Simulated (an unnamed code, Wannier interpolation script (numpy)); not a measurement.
# NbC: cost and accuracy of the Hall conductivities, part 2 of 2

Aim: repeat the whole chain for NbC with tighter settings, and see what each step buys.

unnamed code; PBE, plane waves, spinors with spin–orbit coupling; Wannier interpolation.

So far. Step 8 (SCF on spinors, the unnamed code): The run, held to time reversal, converged; its Fermi energy lies at 18.74 eV on this program's zero. Step 8 (SCF on spinors, the unnamed code): Against the run before, the free energy moves by -8.0 meV an atom.

### 9. Overlaps and projections

Level of this step: PBE plane-wave DFT on spinors with spin-orbit coupling, PAW potentials; Wannier functions (unnamed code).

The Wannier step is made anew for this run.

Trial orbitals: Nb 5s, Nb 5p, Nb 4d, C 2s and C 2p (26 spinor functions). The windows are counted from the Fermi energy of the run before: outer to 48.0 eV above it, frozen to 4.0 eV.

input.yaml reads:

```yaml
crystal:
  lattice:
    - [0.0, 2.23455, 2.23455]
    - [2.23455, 0.0, 2.23455]
    - [2.23455, 2.23455, 0.0]
  atoms:
    - { symbol: Nb, position: [0.0, 0.0, 0.0] }
    - { symbol: C, position: [0.5, 0.5, 0.5] }
kpoints:
  mp_grid: { grid: [10, 10, 10] }
scf:
  occupations: { method: fermi_dirac, width: 0.05 }
  n_extra_bands: 19
  max_iter: 120
hamiltonian:
  xc: pbe
magnetization:
  noncollinear: true
  spin_orbit: true
checkpoint:
  read: ck
output:
  wannier:
    kmesh: [7, 7, 7]
    projections:
      - { species: Nb, l: s, shell: 5 }
      - { species: Nb, l: p, shell: 5 }
      - { species: Nb, l: d, shell: 4 }
      - { species: C, l: s, shell: 2 }
      - { species: C, l: p, shell: 2 }
    seedname: w
    disentanglement: { window: [5.22, 66.74], frozen_window: [5.22, 22.74] }
```

Launch:

```bash
$ dft run input.yaml --threads 4 --pin off --max-ram 9216MiB --backend cpu --events-out ev --progress --plain --runs-dir out
```

Numbers of over 12 decimals in the logs are rounded to 6 here.

The log of the run:

```text
[...]
Crystal: 2 atoms, lattice volume = 22.315 Å³
Basis set: ecut = 420 eV, 411 PW (Γ)
Bands: 36, of which v1, the nominal top of the filled ones, is band 17 counted from 1 (16 counted from 0)
Symmetry: 48 space group operations + 48 with time reversal
[...]
k-points: 47 of 1000
Projection manifold: j_resolved (fully-relativistic pseudo-atomic orbitals)
[...]
k-point 0: bands = [... 13 lower, 17.4575, 17.5558, 17.5558, 18.5316, 18.5316, 18.6030, 18.6030, 18.6030, ... 15 higher]
  k-point 1: bands = [... 13 lower, 16.8508, 16.9023, 16.9023, 17.9742, 17.9742, 18.0032, 18.0032, 19.0818, ... 15 higher]
  k-point 2: bands = [... 13 lower, 15.5263, 15.5584, 15.5584, 18.5772, 18.5772, 18.5877, 18.5877, 19.6470, ... 15 higher]
  k-point 46: bands = [... 13 lower, 14.4105, 14.5625, 14.5625, 19.5655, 19.5655, 21.0264, 21.0264, 22.0433, ... 15 higher]
[key lines of the parts left out:]
SCF converged after 2 iterations
Magnetization: |M| = 0.0000 μB,  M = (+0.0000, +0.0000, +0.0000) μB
Free energy (F): -4805.325902 eV
Fermi energy:    18.737766 eV
```

Wall time 17 s (4 threads of AMD EPYC 7R13 (Zen 3), shared host); peak memory 1.3 GiB.

The run wrote the overlaps, projections and energies for the next step.

### 10. Sums over the zone

The script again builds its own model from the overlaps and sums it.

berry.in reads:

```
seed = w
model = projections
fermi_energy = 18.73776
temperature = 300
threads = 4
electrons = 9
meshes = 35 35 35  84 84 84  119 119 119
reduce_mesh = true
outer_window = 5.22 66.48
frozen_window = 5.22 22.74
subspace_iterations = 15
spread_steps = 150
start = atomic
broadening = 0.1
bands_file = bands.tsv
path = 0 0 0  0.5 0 0.5  0.625 0.25 0.625  0.375 0.375 0.75  0 0 0  0.5 0.5 0.5
check_window = 1.5
```

Launch:

```bash
$ python berry.py berry.in
```

The log of the run:

```text
Wannier interpolation of Berry-phase quantities

 bands 72, functions 26, k-points 343 (7 7 7), neighbours 8
 states in the outer window: 56 to 62; frozen: 14 to 18
 subspace: Omega_I = 19.8043 A^2 after 15 iterations; least singular value of the projections 4.66e-02; spread descent 24 steps; share on the trial orbitals 0.9884
 total spread 32.7226 A^2
   n      centre (A)                     spread (A^2)
   1    0.0000    0.0000    0.0000     1.9607
   2    0.0000    0.0000    0.0000     1.9607
   3    0.0000    0.0000    0.0000     2.0393
   4    0.0000    0.0000    0.0000     2.0393
   5    0.0000    0.0000    0.0000     2.0393
   6    0.0000    0.0000    0.0000     2.0393
[...]
sums are averaged over 96 operations of the point group (48 with time reversal)
 Fermi level of the model for 9 electrons at 300 K: 18.8222 eV (+84 meV from the typed one)

 bands on the path within 1.5 eV of the Fermi level: miss against the run's own, r.m.s. 7.3 meV, largest 30 meV (572 levels)
 model ready after 21 s

 anomalous Hall conductivity at the Fermi level (S/cm)
   mesh            T = 0: yz          zx          xy    |  T: yz          zx          xy       seconds   points summed
   35   35   35          0.0         0.0         0.0  |         0.0         0.0         0.0      13.6     42875
   84   84   84          0.0         0.0         0.0  |         0.0         0.0         0.0       8.7     24696
  119  119  119          0.0         0.0         0.0  |         0.0         0.0         0.0      20.1     56595
 mesh 35 35 35: spin Hall z:xy x:yz y:zx    -102.7    -102.7    -102.7; orbital    2369.1    2369.1    2369.1; Nernst   0.000   0.000   0.000
 mesh 84 84 84: spin Hall z:xy x:yz y:zx    -110.4    -110.4    -110.4; orbital    2368.0    2368.0    2368.0; Nernst   0.000   0.000   0.000
 mesh 119 119 119: spin Hall z:xy x:yz y:zx    -104.7    -104.7    -104.7; orbital    2367.6    2367.6    2367.6; Nernst   0.000   0.000   0.000
 largest part removed by the averaging on the shifted mesh 35 35 35 (noise of model and mesh): ahc 0, shc 9, ohc 74

 at the Fermi level, T = 300 K: states below 9.000, density of states 0.732 /eV a cell
[...]
plasma energies xx yy zz (eV):    7.505    7.505    7.505
[...]
spin Hall conductivity ((hbar/e) S/cm); rows current, columns field
   x         0.0        0.0        0.0
             0.0        0.0     -104.7
             0.0      104.7        0.0
   y         0.0        0.0      104.7
             0.0        0.0        0.0
          -104.7        0.0        0.0
   z         0.0     -104.7        0.0
           104.7        0.0        0.0
             0.0        0.0        0.0
 orbital (atom-centred) Hall conductivity ((hbar/e) S/cm); rows current, columns field
   x         0.0        0.0        0.0
             0.0        0.0     2367.6
             0.0    -2367.6        0.0
   y         0.0        0.0    -2367.6
             0.0        0.0        0.0
          2367.6        0.0        0.0
   z         0.0     2367.6        0.0
         -2367.6        0.0        0.0
             0.0        0.0        0.0
[...]
done after 64 s
```

Elapsed: 64 s, on 4 threads; peak memory 1.1 GiB.

Counting electrons on the dense mesh moves the Fermi energy by +84 meV from the typed one; the mesh and smearing of the self-consistent run and the miss of the model all enter. All sums of the script use the moved value.

The model follows the run's bands within 1.5 eV of the Fermi energy to 7.3 meV r.m.s. and 30 meV at worst, inside the 50 and 400 meV that were set as limits.

On the meshes from coarse to fine the spin Hall component z:xy at 300 K reads -103, -110 and -105 (hbar/e) S/cm. The last step changes it by about 5 %.

### 11. Trends

| run | spin Hall conductivity ((hbar/e) S/cm) | miss along the path near the Fermi energy, r.m.s. (eV) | core-minutes |
| --- | --- | --- | --- |
| 420 eV, SCF 8×8×8, Wannier 5×5×5 | -106 | 0.0213 | 2.6 |
| 420 eV, SCF 10×10×10, Wannier 7×7×7 | -105 | 0.00728 | 5.6 |

The runs together, line z:xy. The spin Hall conductivity, z:xy by shift of the Fermi energy, zero at the neutral filling; values in (hbar/e) S/cm:

| shift of the Fermi energy (eV) | 420 eV, SCF 8×8×8, Wannier 5×5×5 | 420 eV, SCF 10×10×10, Wannier 7×7×7 |
| --- | --- | --- |
| -1.50 | -494 | -459 |
| -1.40 | -402 | -381 |
| -1.35 | -350 | -334 |
| -1.25 | -230 | -214 |
| -1.20 | -157 | -152 |
| -1.10 | -109 | -107 |
| -1.00 | -103 | -97.8 |
| -0.95 | -125 | -106 |
| -0.85 | -240 | -201 |
| -0.75 | -181 | -183 |
| -0.70 | -171 | -160 |
| -0.60 | -142 | -136 |
| -0.55 | -145 | -131 |
| -0.45 | -128 | -121 |
| -0.35 | -122 | -118 |
| -0.30 | -131 | -119 |
| -0.20 | -131 | -124 |
| -0.10 | -114 | -113 |
| -0.05 | -111 | -108 |
| 0.00 | -106 | -105 |
| 0.05 | -104 | -101 |
| 0.10 | -100 | -99.4 |
| 0.20 | -94.4 | -94.6 |
| 0.30 | -89.8 | -88.5 |
| 0.35 | -93.7 | -88.4 |
| 0.45 | -116 | -90.6 |
| 0.55 | -114 | -102 |
| 0.60 | -110 | -106 |
| 0.70 | -119 | -109 |
| 0.75 | -145 | -109 |
| 0.85 | -116 | -110 |
| 0.95 | -147 | -108 |
| 1.00 | -132 | -114 |
| 1.10 | -118 | -114 |
| 1.20 | -130 | -122 |
| 1.25 | -113 | -107 |
| 1.35 | -87.8 | -44.4 |
| 1.40 | -63.1 | 14.6 |
| 1.50 | -59.4 | -48.6 |

### 12. Outcome

* spin Hall conductivity z:xy, 420 eV, SCF 8×8×8, Wannier 5×5×5: -106 (hbar/e) S/cm
* spin Hall conductivity z:xy, 420 eV, SCF 10×10×10, Wannier 7×7×7: -105 (hbar/e) S/cm

Runs whose values don't stand are left out. From the first to the last of the runs compared the spin Hall conductivity goes from -106 to -105 (hbar/e) S/cm, at 2.2 times the cost; the last two runs differ by about 1, less than the last mesh step of their own sums (5.7), so at the Fermi energy no effect of these settings is shown. The key l_leaves_out is set in some of the runs alone, so the orbital Hall values in their logs rest on different operators. Only the intrinsic part is computed; wherever there are carriers, scattering adds side-jump and skew parts of either sign.

[Logs and program files are shortened in this print: banners, set-up blocks, solver, clock and traceback lines can be left out without a mark of their own.]

[Logs are printed without paths, hosts, clocks, repeated set-up lines and the standing remarks that a program may print on its own settings, such as how far it seeks lower states.]

[Hosts, paths, dates, database ids (printed as entryN), source tags and the programs' standing remarks are cut or masked in the printed files.]

[Where a cell is said to come from a database of computed structures, the database is the Materials Project.]

[Lattice constants of own cells that a recipe calls measured were typed without a cited source.]
